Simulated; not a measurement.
# V_C-V_C (+1) in a 128-atom cell of C (Fd-3m)

Aim: the structure, spin and electronic states of V_C-V_C in C (Fd-3m) with charge +1. The model is a cell of 128 host atoms with 2 C taken out.

Method: plane-wave PAW DFT, PBEsol; relaxation and single points of a defect supercell at fixed charge in a uniform background.

### Step 1. The starting structure

The cell holds 126 atoms: 126 C. Cell: a = 10.052 Å, b = 10.052 Å, c = 10.052 Å, α = 60.0°, β = 60.0°, γ = 60.0°. It derives from C (space group Fd-3m). Nearest the centre at fractional (0.406, 0.531, 0.531): C53 at 1.94 Å, C84 at 1.94 Å, C83 at 1.94 Å, C54 at 1.94 Å, C77 at 1.94 Å, C60 at 1.94 Å, C55 at 2.63 Å, C76 at 2.63 Å. The cell carries charge +1.

Known beforehand: the electronic dielectric constant, 5.87, and the static one, 5.87, from a response run on this crystal (DFPT, PBEsol) at that run's own cell.

The cell's shortest repeat is 10.1 Å.

Spin is on, and the cell's moment is fixed at 1 μB.

### Step 2. Relaxation, PBEsol

Each atom starts 0.05 Å or so off its site in a random direction: a symmetric start keeps its symmetry, and would miss off-centre moves and Jahn–Teller distortions. Forces are taken at one point at (¼, ¼, ¼). The cell holds 1 electron fewer than the neutral one, with a uniform background that keeps it neutral on the whole. The electron count is odd, so at least one spin is unpaired; this run locks the moment at 1 μB.

The input, qp1_M1.relax/input.yaml:

```yaml
crystal:
  lattice:
    - [0.0, 7.10752372, 7.10752372]
    - [7.10752372, 0.0, 7.10752372]
    - [7.10752372, 7.10752372, 0.0]
  atoms:
    - { symbol: C, position: [0.0, 0.0, 0.0] }
    - { symbol: C, position: [0.0625, 0.0625, 0.0625] }
[... 13 atom lines left out ...]
    - { symbol: C, position: [0.0625, 0.3125, 0.8125] }
[... 5 atom lines left out ...]
    - { symbol: C, position: [0.0625, 0.5625, 0.5625] }
    - { symbol: C, position: [0.0, 0.5, 0.75] }
    - { symbol: C, position: [0.0625, 0.5625, 0.8125] }
[... 4 atom lines left out ...]
    - { symbol: C, position: [0.0, 0.75, 0.5] }
    - { symbol: C, position: [0.0625, 0.8125, 0.5625] }
    - { symbol: C, position: [0.0, 0.75, 0.75] }
[... 3 atom lines left out ...]
    - { symbol: C, position: [0.25, 0.0, 0.25] }
[... 1 atom line left out ...]
    - { symbol: C, position: [0.25, 0.0, 0.5] }
[... 3 atom lines left out ...]
    - { symbol: C, position: [0.25, 0.25, 0.0] }
[... 4 atom lines left out ...]
    - { symbol: C, position: [0.3125, 0.3125, 0.5625] }
    - { symbol: C, position: [0.25, 0.25, 0.75] }
    - { symbol: C, position: [0.3125, 0.3125, 0.8125] }
    - { symbol: C, position: [0.25, 0.5, 0.0] }
[... 1 atom line left out ...]
    - { symbol: C, position: [0.25, 0.5, 0.25] }
    - { symbol: C, position: [0.3125, 0.5625, 0.3125] }
    - { symbol: C, position: [0.25, 0.5, 0.5] }
    - { symbol: C, position: [0.25, 0.5, 0.75] }
    - { symbol: C, position: [0.3125, 0.5625, 0.8125] }
[... 2 atom lines left out ...]
    - { symbol: C, position: [0.25, 0.75, 0.25] }
    - { symbol: C, position: [0.3125, 0.8125, 0.3125] }
    - { symbol: C, position: [0.25, 0.75, 0.5] }
    - { symbol: C, position: [0.3125, 0.8125, 0.5625] }
    - { symbol: C, position: [0.25, 0.75, 0.75] }
[... 12 atom lines left out ...]
    - { symbol: C, position: [0.5625, 0.3125, 0.3125] }
    - { symbol: C, position: [0.5, 0.25, 0.5] }
    - { symbol: C, position: [0.5625, 0.3125, 0.5625] }
    - { symbol: C, position: [0.5, 0.25, 0.75] }
    - { symbol: C, position: [0.5625, 0.3125, 0.8125] }
[... 2 atom lines left out ...]
    - { symbol: C, position: [0.5, 0.5, 0.25] }
    - { symbol: C, position: [0.5625, 0.5625, 0.3125] }
    - { symbol: C, position: [0.5625, 0.5625, 0.5625] }
    - { symbol: C, position: [0.5, 0.5, 0.75] }
    - { symbol: C, position: [0.5625, 0.5625, 0.8125] }
[... 1 atom line left out ...]
    - { symbol: C, position: [0.5625, 0.8125, 0.0625] }
    - { symbol: C, position: [0.5, 0.75, 0.25] }
    - { symbol: C, position: [0.5625, 0.8125, 0.3125] }
    - { symbol: C, position: [0.5, 0.75, 0.5] }
    - { symbol: C, position: [0.5625, 0.8125, 0.5625] }
[... 13 atom lines left out ...]
    - { symbol: C, position: [0.8125, 0.3125, 0.3125] }
    - { symbol: C, position: [0.75, 0.25, 0.5] }
    - { symbol: C, position: [0.8125, 0.3125, 0.5625] }
[... 4 atom lines left out ...]
    - { symbol: C, position: [0.75, 0.5, 0.25] }
    - { symbol: C, position: [0.8125, 0.5625, 0.3125] }
    - { symbol: C, position: [0.75, 0.5, 0.5] }
[... 10 atom lines left out ...]
    - { symbol: C, position: [0.8125, 0.8125, 0.8125] }
  host:
    repeats: [4, 4, 4]
    atoms:
      - { symbol: C, position: [0.0, 0.0, 0.0] }
      - { symbol: C, position: [0.25, 0.25, 0.25] }
total_charge: 1
basis:
  ecutwfc: 420
  xc_grid: 2
hamiltonian:
  xc: pbesol
  pseudopotentials: { kind: paw, paw: { folder: soft_1 }, xc_functional: pbe }
kpoints:
  mp_grid: { grid: [1, 1, 1], shift: [0.25, 0.25, 0.25] }
magnetization:
  spin_polarized: true
  initial_magnetization: 1
  spin_locking: { lock_magnetization: hard }
scf:
  occupations: { method: fixed }
  max_iter: 80
output:
  forces: true
  charged_corrections:
    epsilon: 5.87
    static_epsilon: 5.87
    defect_position: [0.40625, 0.53125, 0.53125]
relax:
  f_tol: 0.02
  max_steps: 80
  random_displacement: { amplitude: 0.05, seed: 7019 }
checkpoint:
  write: "../qp1_M1.relax.run"
  compress: false
  write_wavefunctions: true
  write_every: 100000
```

Run with:

```console
$ dft run input.yaml --threads 4 --pin off --max-ram 15073MiB --backend cpu --events-out ev --progress --plain --runs-dir out
```

Numbers of over 12 decimals in the logs are rounded to 6 here.

Log:

```text
[... repeated set-up lines and file paths are left out, and long positions are rounded to six places ...]
Engine: dft, aarch64-unknown-linux-gnu
Pseudopotentials: kind: paw
Pseudopotential: C, paw, valence charge 4, recommended cutoff 420 eV (normal), soft_1/C.paw
Functional definition: PBEsol
  exchange = pbesol_x
  correlation = pbesol_c
Crystal: 126 atoms, lattice volume = 718.100 Å³
Basis set: ecut = 420 eV, 14163 PW (Γ), exchange–correlation on 144×144×144 points (8 copies of the dense FFT grid, shifted against one another)
Bands: 378, of which v1, the nominal top of the filled ones, is band 252 counted from 1 (251 counted from 0)
Symmetry: 1 space group operations
k-points: 1
Non-local potential: C, projectors of the file, l = 0: 2, l = 1: 2, l = 2: 1
PAW form: soft (Blöchl's): semilocal exchange-correlation on the pseudo side does not see the compensation charge
PAW frozen core: C, regenerated for the run's functional, and the local potential with it (the file was generated under x = pbe(κ = 0.804, μ = 0.219515), c = pbe(β = 0.066725))
PAW one-centre angular grid: C, 110 points (default); XC on 64 Gauss nodes
Initial density: superposition of atomic densities (chi_scale 0.1, normalization cell)
Starting moments: Σ|m| = 1 μB on 126 of 126 sites
Initial wavefunctions: pseudopotential atomic-orbital guess
Functional: x = pbesol(κ = 0.804, μ = 0.123457), c = pbesol(β = 0.046)
SCF iter   1: F=—  HF=-31111.364352 eV  |F-HF|=—  |Δ(HF+E_count)|=         —  Δρ=7.01e-2 (↑6.94e-2 ↓7.01e-2)  dr2=1.00e2  dr2_m=1.18e-1  M=1.000 μB ∫|m|=1.002 μB  β_m=0.30  ethr=3.10e-3  ⟨swp⟩=5.0  Hψ=2556  notcnv=0  defer=248
preconditioner: auto → Resta (q_TF=auto, 2.571 Å⁻¹)  ε∞=4.3  [insulator: Δε(μ)=0.243 eV  Ē_g=17.054 eV  n_scr=180 (ndim 8)  ℏωp=31.1 eV  f_vac=0.000  ε∞_Penn≈4.3]
spin=Collinear: Resta preconditioning applied to the charge; magnetization (m = ρ↑ − ρ↓) channel mixes plain (no charge-response kernel on spin).
SCF iter   2: F=—  HF=-31093.240575 eV  |F-HF|=—  |Δ(HF+E_count)|=    1.81e1  Δρ=5.06e-2 (↑5.02e-2 ↓5.06e-2)  dr2=5.21e1  dr2_m=7.05e-2  M=1.000 μB ∫|m|=1.015 μB  β_m=0.65  ethr=3.10e-3  ⟨swp⟩=3.0  Hψ=1279  notcnv=0  defer=249
SCF iter   3: F=—  HF=-31073.326817 eV  |F-HF|=—  |Δ(HF+E_count)|=    1.99e1  Δρ=5.14e-3 (↑5.14e-3 ↓4.32e-3)  dr2=4.87e-1  dr2_m=7.32e-3  M=1.000 μB ∫|m|=1.168 μB  β_m=0.67  ethr=3.10e-3  ⟨swp⟩=3.0  Hψ=1029  notcnv=0  defer=247
SCF iter   4: F=—  HF=-31073.408495 eV  |F-HF|=—  |Δ(HF+E_count)|=   8.17e-2  Δρ=3.72e-3 (↑3.72e-3 ↓2.29e-3)  dr2=2.89e-1  dr2_m=7.62e-3  M=1.000 μB ∫|m|=1.149 μB  β_m=0.64  ethr=9.68e-5  ⟨swp⟩=3.5  Hψ=1118  notcnv=0  defer=249
SCF iter   5: F=—  HF=-31073.413063 eV  |F-HF|=—  |Δ(HF+E_count)|=   4.57e-3  Δρ=1.58e-3 (↑1.58e-3 ↓1.06e-3)  dr2=4.43e-2  dr2_m=1.63e-3  M=1.000 μB ∫|m|=1.190 μB  β_m=0.64  ethr=5.75e-5  ⟨swp⟩=3.0  Hψ=696  notcnv=0  defer=249
SCF iter   6: F=—  HF=-31073.419570 eV  |F-HF|=—  |Δ(HF+E_count)|=   6.51e-3  Δρ=4.95e-4 (↑4.95e-4 ↓3.71e-4)  dr2=4.01e-3  dr2_m=1.50e-4  M=1.000 μB ∫|m|=1.192 μB  β_m=0.64  ethr=8.82e-6  ⟨swp⟩=3.0  Hψ=746  notcnv=0  defer=249
SCF iter   7: F=—  HF=-31073.420204 eV  |F-HF|=—  |Δ(HF+E_count)|=   6.34e-4  Δρ=1.62e-4 (↑1.62e-4 ↓1.11e-4)  dr2=3.06e-4  dr2_m=4.44e-5  M=1.000 μB ∫|m|=1.197 μB  β_m=0.68  ethr=7.97e-7  ⟨swp⟩=3.0  Hψ=1262  notcnv=0  defer=247
SCF iter   8: F=—  HF=-31073.420368 eV  |F-HF|=—  |Δ(HF+E_count)|=   1.63e-4  Δρ=6.98e-5 (↑6.98e-5 ↓5.46e-5)  dr2=5.11e-5  dr2_m=1.51e-5  M=1.000 μB ∫|m|=1.202 μB  β_m=0.73  ethr=6.08e-8  ⟨swp⟩=2.5  Hψ=964  notcnv=0  defer=249
SCF iter   9: F=—  HF=-31073.420389 eV  |F-HF|=—  |Δ(HF+E_count)|=   2.15e-5  Δρ=3.83e-5 (↑3.83e-5 ↓2.71e-5)  dr2=1.32e-5  dr2_m=5.52e-6  M=1.000 μB ∫|m|=1.205 μB  β_m=0.79  ethr=1.99e-9  ⟨swp⟩=4.0  Hψ=1808  notcnv=0
SCF iter  10: F=—  HF=-31073.420396 eV  |F-HF|=—  |Δ(HF+E_count)|=   7.06e-6  Δρ=3.83e-5 (↑3.83e-5 ↓9.91e-6)  dr2=1.20e-5  dr2_m=3.37e-6  M=1.000 μB ∫|m|=1.207 μB  β_m=0.82  ethr=1.99e-9  ⟨swp⟩=3.5  Hψ=1679  notcnv=0
SCF iter  11: F=—  HF=-31073.420399 eV  |F-HF|=—  |Δ(HF+E_count)|=   2.94e-6  Δρ=2.07e-5 (↑2.07e-5 ↓1.07e-5)  dr2=2.66e-6  dr2_m=1.38e-6  M=1.000 μB ∫|m|=1.209 μB  β_m=0.91  ethr=1.99e-9  ⟨swp⟩=1.5  Hψ=1726  notcnv=0
SCF iter  12: F=—  HF=-31073.420402 eV  |F-HF|=—  |Δ(HF+E_count)|=   2.89e-6  Δρ=1.35e-5 (↑1.35e-5 ↓6.05e-6)  dr2=1.68e-6  dr2_m=4.63e-7  M=1.000 μB ∫|m|=1.212 μB  β_m=0.92  ethr=5.30e-10  ⟨swp⟩=3.5  Hψ=1580  notcnv=0
SCF iter  13: F=—  HF=-31073.420403 eV  |F-HF|=—  |Δ(HF+E_count)|=   7.84e-7  Δρ=5.84e-6 (↑5.84e-6 ↓2.75e-6)  dr2=2.34e-7  dr2_m=9.96e-8  M=1.000 μB ∫|m|=1.213 μB  β_m=0.96  ethr=3.33e-10  ⟨swp⟩=3.0  Hψ=1414  notcnv=0
SCF iter  14: F=-31073.420403 eV  HF=-31073.420403 eV  |F-HF|=2.53e-8  |Δ(HF+E_count)|=   1.87e-7  Δρ=1.39e-6 (↑1.39e-6 ↓1.34e-6)  dr2=3.81e-8  dr2_m=5.57e-9  M=1.000 μB ∫|m|=1.214 μB  ethr=4.65e-11  ⟨swp⟩=3.0  Hψ=1315  notcnv=0
SCF 1 converged in 14 iterations: F = -31073.420403 eV  dr2 = 3.81e-8
  greatest PAW one-centre occupation: 0.669 electrons in one spin orbital (limit 2), on the C atom at site 52 (counted from 0), in its partial waves of l = 0
relax step   1: F+E_penalty+E_count = -31073.42040322 eV  Δ(F+E_penalty+E_count) = +0.000e0 eV  max|allowed force component| = 4.099e0 eV/Å  Δτ_max = 0.0000 Å  (14 SCF iters, dr2 threshold 1.00e-5 eV, accepted)
[... the SCF cycles and remarks between the steps are left out from here to the last step ...]
relax step   2: F+E_penalty+E_count = -31079.87225929 eV  Δ(F+E_penalty+E_count) = -6.452e0 eV  max|allowed force component| = 2.237e0 eV/Å  Δτ_max = 0.1196 Å  (10 SCF iters, dr2 threshold 1.00e-4 eV, accepted)
relax step   3: F+E_penalty+E_count = -31081.62749397 eV  Δ(F+E_penalty+E_count) = -1.755e0 eV  max|allowed force component| = 2.871e-1 eV/Å  Δτ_max = 0.0668 Å  (10 SCF iters, dr2 threshold 1.00e-4 eV, accepted)
relax step   4: F+E_penalty+E_count = -31081.60575646 eV  Δ(F+E_penalty+E_count) = +2.174e-2 eV  max|allowed force component| = 3.864e-1 eV/Å  Δτ_max = 0.0245 Å  (11 SCF iters, dr2 threshold 5.15e-6 eV, rejected (line search))
relax step   5: F+E_penalty+E_count = -31081.65180221 eV  Δ(F+E_penalty+E_count) = -2.431e-2 eV  max|allowed force component| = 2.127e-2 eV/Å  Δτ_max = 0.0116 Å  (12 SCF iters, accepted)
SCF iter   1: F=—  HF=-31081.652639 eV  |F-HF|=—  |Δ(HF+E_count)|=         —  Δρ=6.33e-5 (↑6.33e-5 ↓6.20e-5)  dr2=6.05e-5  dr2_m=3.15e-6  M=1.000 μB ∫|m|=1.149 μB  β_m=0.30  ethr=1.62e-7  ⟨swp⟩=4.0  Hψ=1423  notcnv=0  defer=248
SCF iter   2: F=—  HF=-31081.651925 eV  |F-HF|=—  |Δ(HF+E_count)|=   7.14e-4  Δρ=4.62e-5 (↑4.62e-5 ↓4.38e-5)  dr2=2.63e-5  dr2_m=2.40e-6  M=1.000 μB ∫|m|=1.149 μB  β_m=0.62  ethr=1.20e-8  ⟨swp⟩=1.5  Hψ=773  notcnv=0  defer=240
SCF iter   3: F=—  HF=-31081.651921 eV  |F-HF|=—  |Δ(HF+E_count)|=   3.86e-6  Δρ=1.36e-5 (↑1.36e-5 ↓1.23e-5)  dr2=1.23e-6  dr2_m=8.34e-7  M=1.000 μB ∫|m|=1.149 μB  β_m=0.70  ethr=5.23e-9  ⟨swp⟩=2.0  Hψ=926  notcnv=0  defer=240
SCF iter   4: F=—  HF=-31081.651923 eV  |F-HF|=—  |Δ(HF+E_count)|=   1.22e-6  Δρ=1.39e-5 (↑1.39e-5 ↓7.10e-6)  dr2=1.48e-6  dr2_m=6.16e-7  M=1.000 μB ∫|m|=1.149 μB  β_m=0.70  ethr=2.45e-10  ⟨swp⟩=2.5  Hψ=1003  notcnv=0  defer=240
SCF iter   5: F=—  HF=-31081.651923 eV  |F-HF|=—  |Δ(HF+E_count)|=   7.08e-7  Δρ=7.73e-6 (↑7.73e-6 ↓6.52e-6)  dr2=2.85e-7  dr2_m=2.93e-7  M=1.000 μB ∫|m|=1.149 μB  β_m=0.85  ethr=2.45e-10  ⟨swp⟩=2.5  Hψ=953  notcnv=0  defer=240
SCF iter   6: F=—  HF=-31081.651924 eV  |F-HF|=—  |Δ(HF+E_count)|=   8.55e-7  Δρ=3.72e-6 (↑3.28e-6 ↓3.72e-6)  dr2=1.81e-7  dr2_m=5.39e-8  M=1.000 μB ∫|m|=1.149 μB  β_m=0.84  ethr=1.99e-11  ⟨swp⟩=4.5  Hψ=2209  notcnv=0
SCF iter   7: F=—  HF=-31081.651924 eV  |F-HF|=—  |Δ(HF+E_count)|=   1.73e-7  Δρ=3.03e-6 (↑3.03e-6 ↓1.05e-6)  dr2=1.32e-7  dr2_m=1.59e-8  M=1.000 μB ∫|m|=1.149 μB  β_m=0.74  ethr=3.60e-11  ⟨swp⟩=3.0  Hψ=1033  notcnv=0  defer=240
SCF iter   8: F=-31081.651924 eV  HF=-31081.651924 eV  |F-HF|=2.92e-9  |Δ(HF+E_count)|=   1.85e-8  Δρ=4.86e-7 (↑3.88e-7 ↓4.86e-7)  dr2=5.39e-9  dr2_m=1.88e-10  M=1.000 μB ∫|m|=1.149 μB  ethr=1.99e-11  ⟨swp⟩=4.0  Hψ=1760  notcnv=0
SCF 6 converged in 8 iterations: F = -31081.651924 eV  dr2 = 5.39e-9
relax step   6: F+E_penalty+E_count = -31081.65192441 eV  Δ(F+E_penalty+E_count) = -1.222e-4 eV  max|allowed force component| = 6.909e-3 eV/Å  Δτ_max = 0.0011 Å  (8 SCF iters, accepted)
NSCF: frozen V_eff on 1 k-points
the band table was solved once a step of the walk had ended and its energy, with any forces and stress, was formed, with the checks that follow a solve (3760 applications of the Hamiltonian). They found nothing against the state; [...]
SCF converged after 8 iterations
Stability checked in part: among states of this total moment the steps that led to this state did not find it unstable. No probe was made; neither looks for a lower state of another moment (fixed_total_moment; see scf.lower_state_search)
Magnetization: 1.0000 μB (252.0000 up, 251.0000 down)
Absolute magnetization: 1.1513 μB (∫|ρ↑−ρ↓|, with the PAW one-centre terms)
Spin contamination: 0.0145 ħ² per cell (⟨S²⟩ above its minimum at these occupations)
Per-site moments (μB) at R_I (Å): [(0.000172459, 0.634306), (0.000209948, 0.634178), (0.000456265, 0.634278), [... 123 left out ...]
Free energy (F): -31081.651924 eV
Harris-Foulkes:  -31081.651924 eV  (|F-HF|=2.92e-9)
Internal energy: -31081.651924 eV  (E = F + TS)
E sigma→0 (E₀):  -31081.651924 eV
Fermi energy:    13.882906 (↑ 13.882906, ↓ 12.916816) eV
--- Per-component energies (eV) ---
  E_band       = 2099.895477
  E_kinetic    = 11297.636795
  E_local      = -7505.620841  (includes V_loc(G=0)·N_el)
  E_nonlocal   = 2894.156813
  E_hartree    = 1888.328111
  E_xc         = -5958.799897
  E_vxc        = -7380.886262  (∫ρ·V_xc dr)
  E_paw        = -12104.132773  (= ΣΔE_a)
  E_vpaw       = -982.049924  (= ΣTr[D̂ρ^β])
  E_aug_tail   = 0.002545  (compensation charges beyond the density's cutoff)
  E_ewald      = -21595.881339
  E_core_change = 2.658661  (= ΣΔE_core)
  E_smearing   = -0.000000  (= −TS)
  E_closure    = -0.000000  (closes the sum)
  E_deformation_potential = 21.467516  (in the stress; not in F)
  Σ components = -31081.651924   (vs F -31081.651924, Δ=0.00e0)
--- Forces (eV/Å), atoms counted from 1 ---
  atom   1  C     -0.00001913     0.00022877     0.00046249
  atom   2  C     -0.00097341     0.00004992    -0.00137692
  [... 50 atoms left out ...]
  atom  53  C      0.00045210    -0.00297829     0.00690944
  atom  54  C      0.00421157     0.00653521     0.00234833
  [... 4 atoms left out ...]
  atom  59  C     -0.00303417     0.00120349    -0.00351544
  atom  60  C     -0.00316188    -0.00315720    -0.00294104
  atom  61  C      0.00179783     0.00396090    -0.00397592
  [... 15 atoms left out ...]
  atom  77  C      0.00330210     0.00266244     0.00123909
  [... 5 atoms left out ...]
  atom  83  C     -0.00375147    -0.00679854    -0.00035388
  atom  84  C     -0.00099233     0.00626791    -0.00642720
  atom  85  C      0.00266044     0.00074908     0.00302331
  [... 5 atoms left out ...]
  atom  91  C     -0.00201723    -0.00479560     0.00124424
  [... 35 atoms left out ...]
  max |Σ_I F_I| component: 1.91e-5 eV/Å
--- Charged-cell corrections in eV (Makov–Payne, q = +1.000 e, ε = 5.870) ---
  F (periodic)     = -31081.651924  (uncorrected; the corrections below are reported, never added to it)
  E_corr1          = +0.395605  (monopole, q²α_M/2εL)
  F Makov-Payne    = -31081.256320  (F + E_corr1; no measured alignment; for a localised charge, not one spread in a band: unchecked)
  no potential alignment in this run, which stands beside a crystal: run the host's input off dft write-host-input, and read the two finished runs by dft place-levels (neither reads a slab, a wire or a sheet, whose cell leaves a vacuum)
--- Band table (eV) ---
  k-point 0 ↑: bands = ["-8.2844", "-7.4306", "-6.8981", "-6.8548", [... 370 left out ...] "24.0280", "24.0533", "24.1028", "24.1072"]
  k-point 0 ↓: bands = ["-8.2767", "-7.4230", "-6.8937", "-6.8495", [... 370 left out ...] "24.0443", "24.0667", "24.1121", "24.1246"]
--- Relaxed structure (6 steps of the walk, 5 accepted, 0 SCFs on fresh bases) ---
  F+E_penalty+E_count = -31081.65192441 eV   max|allowed force component| = 6.909e-3 eV/Å
  atoms:
    - { symbol: C, position: [-0.000710, 0.000411, 0.000448] }
    - { symbol: C, position: [0.062048, 0.062858, 0.062902] }
    [... 50 atoms left out ...]
    - { symbol: C, position: [0.243884, 0.495861, 0.496033] }
    - { symbol: C, position: [0.242950, 0.500325, 0.761249] }
    [... 4 atoms left out ...]
    - { symbol: C, position: [0.312027, 0.807031, 0.317920] }
    - { symbol: C, position: [0.242978, 0.761343, 0.500359] }
    - { symbol: C, position: [0.311725, 0.810364, 0.564289] }
    [... 15 atoms left out ...]
    - { symbol: C, position: [0.568253, 0.301922, 0.562955] }
    [... 5 atoms left out ...]
    - { symbol: C, position: [0.568267, 0.562919, 0.302082] }
    - { symbol: C, position: [0.567330, 0.567401, 0.567285] }
    - { symbol: C, position: [0.498919, 0.500569, 0.748456] }
    [... 5 atoms left out ...]
    - { symbol: C, position: [0.498932, 0.748529, 0.500577] }
    [... 35 atoms left out ...]
```

Run time: 4.8 min. Hardware: 4 threads of Arm Neoverse V2, shared host; peak memory 3.2 GiB.

Step by step:

```csv
step,energy less that of the first step (eV),largest force component (eV/Å)
1,0.0000,4.0989
2,-6.4519,2.2370
3,-8.2071,0.2871
4,-8.1854,0.3864
5,-8.2314,0.0213
6,-8.2315,0.0069
```

Relaxation step 4 was tried and not accepted.

The atoms that moved most (Å, from the sites as typed, ahead of the random displacement, the mean shift of all atoms taken out):

```csv
atom,dx,dy,dz,length
C53,-0.063,-0.070,-0.071,0.118
C84,0.063,0.070,0.071,0.118
C60,0.078,-0.046,0.033,0.096
C77,-0.078,0.046,-0.032,0.096
C54,0.077,0.031,-0.046,0.095
C83,-0.077,-0.031,0.046,0.095
C89,0.006,0.041,-0.037,0.055
C48,-0.006,-0.041,0.037,0.055
```

The largest force component ends at 0.0069 eV/Å, within the tolerance of 0.02 eV/Å. The energy fell by 8.23 eV, counted from the randomly displaced start.

The atoms nearest to the centre after the run:

```csv
atom,distance (Å)
C83,2.023
C77,2.024
C54,2.033
C60,2.033
C84,2.047
C53,2.049
C89,2.574
C78,2.574
C59,2.577
C48,2.577
C82,2.605
C52,2.606
C76,2.606
C46,2.607
C85,2.608
C91,2.609
```

(Continued in part 2 of 2.)

[Logs are printed without paths, hosts, clocks, repeated set-up lines and the standing remarks that a program may print on its own settings, such as how far it seeks lower states.]

[Hosts, paths, dates, database ids (printed as entryN), source tags and the programs' standing remarks are cut or masked in the printed files.]

[A defect's name tells the site on which it was built; relaxed atoms can leave that site.]

[For some hosts the program warned that the k-mesh of the response run may be too coarse for force constants and the static dielectric constant; such warnings are not shown here.]
